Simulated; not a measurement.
**Collinear magnetic orders of GdNi2As2**

A self-consistent run ends on one state, which hangs on the start. Several orders of GdNi2As2 are therefore started and their energies compared.

Program: an electronic-structure code. Level of theory: PBEsol with U = 6 eV on Gd f; plane-wave spin-polarised DFT, collinear, default PAW files, self-consistent single point. Results are calculated unless marked as measured.

Most raw output is cut from this account.

In doubt: couplings from runs with rigid moments are approximate, which bears on exchange couplings and what follows from them.

### Step 1. The starting structure

Symmetry: I4/mmm, No. 139, tetragonal system. Conventional cell: a = 4.031 Å, b = 4.031 Å, c = 9.905 Å, α = 90.00°, β = 90.00°, γ = 90.00°. Nearest to Gd lie 10 As at 3.13 to 3.66 Å and 8 Ni at 3.19 Å. Nearest to Ni lie 4 As at 2.34 Å and 4 Ni at 2.85 Å and 4 Gd at 3.19 Å. As has 4 Ni at 2.34 Å and 5 As at 2.59 to 3.70 Å and 5 Gd at 3.13 to 3.66 Å nearest. Farther neighbours are not listed.

### Step 2. Start 1: ferro +++

The first start has every moment pointing the same way.

The input, input.yaml:

```yaml
crystal:
  lattice:
    - [-2.0156185341, 2.0156185341, 4.9523371611]
    - [2.0156185341, -2.0156185341, 4.9523371611]
    - [2.0156185341, 2.0156185341, -4.9523371611]
  atoms:
    - { symbol: Gd, position: [0.0, 0.0, 0.0], spin: 7.0 }
    - { symbol: Ni, position: [0.75, 0.25, 0.5], spin: 1.0 }
    - { symbol: Ni, position: [0.25, 0.75, 0.5], spin: 1.0 }
    - { symbol: As, position: [0.3693613, 0.3693613, 0.0] }
    - { symbol: As, position: [0.6306387, 0.6306387, 0.0] }
magnetization:
  spin_polarized: true
kpoints:
  mp_grid: { grid: [12, 12, 12] }
hamiltonian:
  xc: pbesol
  hubbard:
    sites: [{ species: Gd, l: f, u_eff: 6.0 }]
    projectors: ortho-atomic
scf:
  occupations: { method: fermi_dirac, width: 0.1 }
checkpoint:
  write: ground.run
  compress: false
  write_wavefunctions: false
  write_every: 100000
```

The run is started by

```console
> dft run input.yaml --threads 4 --pin off --max-ram 8192MiB --backend cpu --events-out ev --progress --plain --runs-dir out
```

The job ended after 77 s (4 threads of Arm Neoverse V1, shared host; peak memory 1.4 GiB; 5 min of CPU time).

Site moment by atom:

| atom | site moment (μB) |
| --- | --- |
| Gd1 | 7.08 |
| Ni2 | -0.03 |
| Ni3 | -0.03 |
| As4 | -0.02 |
| As5 | -0.02 |

The run ends ferromagnetic, with moments up to 7.08 μB; some typed moments fell under 0.15 μB.

### Step 3. Start 2: ferri ++−

Now an order with opposed moments, at the same cutoff and smearing.

Changes to input.yaml since step 2:

```diff
@@ -8,3 +8,3 @@
     - { symbol: Ni, position: [0.75, 0.25, 0.5], spin: 1.0 }
-    - { symbol: Ni, position: [0.25, 0.75, 0.5], spin: 1.0 }
+    - { symbol: Ni, position: [0.25, 0.75, 0.5], spin: -1.0 }
     - { symbol: As, position: [0.3693613, 0.3693613, 0.0] }
```

Run time: 2.1 min. Hardware: 4 threads; peak memory 1.6 GiB; 8.1 min of CPU time.

Site moment by atom:

| atom | site moment (μB) |
| --- | --- |
| Gd1 | 7.08 |
| Ni2 | -0.03 |
| Ni3 | -0.03 |
| As4 | -0.02 |
| As5 | -0.02 |

The run ends ferromagnetic, with moments up to 7.08 μB; some typed moments fell under 0.15 μB.

### Step 4. Run 3 (antiferro q=(0,0,1/2) +−+−+−)

Wavevectors q are in fractions of the reciprocal vectors of the first cell as typed.

The cell is doubled to 10 atoms to hold this order.

input.yaml, the sections that differ from step 3:

```yaml
crystal:
  lattice:
    - [-2.0156185341, 2.0156185341, 4.9523371611]
    - [2.0156185341, -2.0156185341, 4.9523371611]
    - [4.0312370682, 4.0312370682, -9.9046743222]
  atoms:
    - { symbol: Gd, position: [0.0, 0.0, 0.0], spin: 7.0 }
    - { symbol: Gd, position: [0.0, 0.0, 0.5], spin: -7.0 }
    - { symbol: Ni, position: [0.75, 0.25, 0.25], spin: 1.0 }
    - { symbol: Ni, position: [0.75, 0.25, 0.75], spin: -1.0 }
    - { symbol: Ni, position: [0.25, 0.75, 0.25], spin: 1.0 }
    - { symbol: Ni, position: [0.25, 0.75, 0.75], spin: -1.0 }
    - { symbol: As, position: [0.3693613, 0.3693613, 0.0] }
    - { symbol: As, position: [0.3693613, 0.3693613, 0.5] }
    - { symbol: As, position: [0.6306387, 0.6306387, 0.0] }
    - { symbol: As, position: [0.6306387, 0.6306387, 0.5] }
kpoints:
  mp_grid: { grid: [12, 12, 6] }
# magnetization, hamiltonian, scf, checkpoint: as in step 3
```

Run time: 6.5 min. Hardware: 4 threads; peak memory 4.8 GiB.

Residual by cycle:

cycle, log10 residual and a bar from the least value:
```
        1        0.6 ##############################
        2        0.4 #############################
        3        0.1 ###########################
        4        0.1 ###########################
        5       -1.7 ###############
        6       -1.5 #################
        7       -2.7 ########
        8       -2.8 ########
        9       -2.9 #######
       10       -4.0
```

The run was cut off at its time limit.

After 10 cycles the residual stands at 1.0e-4.

### Step 5. Start 4: antiferro q=(0,0,1/2) +−+−−+

This order needs a doubled cell of 10 atoms.

Changes to input.yaml since step 4:

```diff
@@ -10,4 +10,4 @@
     - { symbol: Ni, position: [0.75, 0.25, 0.75], spin: -1.0 }
-    - { symbol: Ni, position: [0.25, 0.75, 0.25], spin: 1.0 }
-    - { symbol: Ni, position: [0.25, 0.75, 0.75], spin: -1.0 }
+    - { symbol: Ni, position: [0.25, 0.75, 0.25], spin: -1.0 }
+    - { symbol: Ni, position: [0.25, 0.75, 0.75], spin: 1.0 }
     - { symbol: As, position: [0.3693613, 0.3693613, 0.0] }
```

Elapsed: 6.5 min, on 4 threads; peak memory 5.9 GiB.

Residual by cycle:

cycle, log10 residual and a bar from the least value:
```
        1        0.6 ##############################
        2        0.4 #############################
        3        0.1 ###########################
        4        0.1 ##########################
        5       -1.7 ############
        6       -1.5 ##############
        7       -2.7 ####
        8       -3.2
```

The run was cut off at its time limit.

After 8 cycles the residual stands at 5.7e-4.

### Step 6. Energies of the orders

Lowest of the starts tried; no proof of the ground state; magnetic atoms are those with over 0.25 μB in the lowest state with moments; «order kept» is no where a typed moment turned over or fell under 0.15 μB. Ranking, by row:

| typed order | final state | order kept | energy over the lowest (meV an atom) | energy (meV a magnetic atom) | largest moment (μB) | net moment (μB a cell) | atoms |
| --- | --- | --- | --- | --- | --- | --- | --- |
| ferro +++ | ferromagnetic | no | 0 | 0 | 7.081 | 7.074 | 5 |
| ferri ++- | ferromagnetic | no | 0 | 0 | 7.081 | 7.074 | 5 |

### Step 7. What came out

| Property | Result |
| --- | --- |
| lowest of the finished runs | ferromagnetic (typed ferro +++) |
| largest site moment in that state | 7.08 μB |
| net moment a cell in that state | 7.07 μB |

In words: Of the runs that finished, the ferromagnetic state from the start «ferro +++» lies lowest, with moments up to 7.08 μB. A coupling run on the lowest state with moments reads a negative rotation (-3.9 meV a cell at q = (0.00, -0.50, 0.00) of its cell, a point of a coarse mesh), so another order, collinear or not, may lie lower; for orders in the ranking the self-consistent energies outweigh this reading. Not in the ranking, since the run did not finish: «antiferro q=(0,0,1/2) +−+−+−» and «antiferro q=(0,0,1/2) +−+−−+». When it was cut, «antiferro q=(0,0,1/2) +−+−+−» had a Harris–Foulkes energy 0.46 meV an atom below the lowest ranked state, so the ranking may miss the ground state.

What this leaves open: Only free energies at a smearing of 0.1 eV are compared; with states at the Fermi level the differences shift at zero width. Only 1 distinct end states were reached, which is no proof of the ground state: further patterns and wavevectors are not in the ranking. The cell is a computed entry of a database, at its computed volume; whether it is the phase that this substance takes at low temperature was not checked, so the results belong to this structure alone. The 4f shell is half filled, so it carries no orbital moment to first order.

[Logs and program files are shortened in this print: banners, set-up blocks, solver, clock and traceback lines can be left out without a mark of their own.]

[Logs are printed without paths, hosts, clocks, repeated set-up lines and the standing remarks that a program may print on its own settings, such as how far it seeks lower states.]

[Hosts, paths, dates, database ids (printed as entryN), source tags and the programs' standing remarks are cut or masked in the printed files.]

[Where a cell is said to come from a database of computed structures, the database is the Materials Project.]
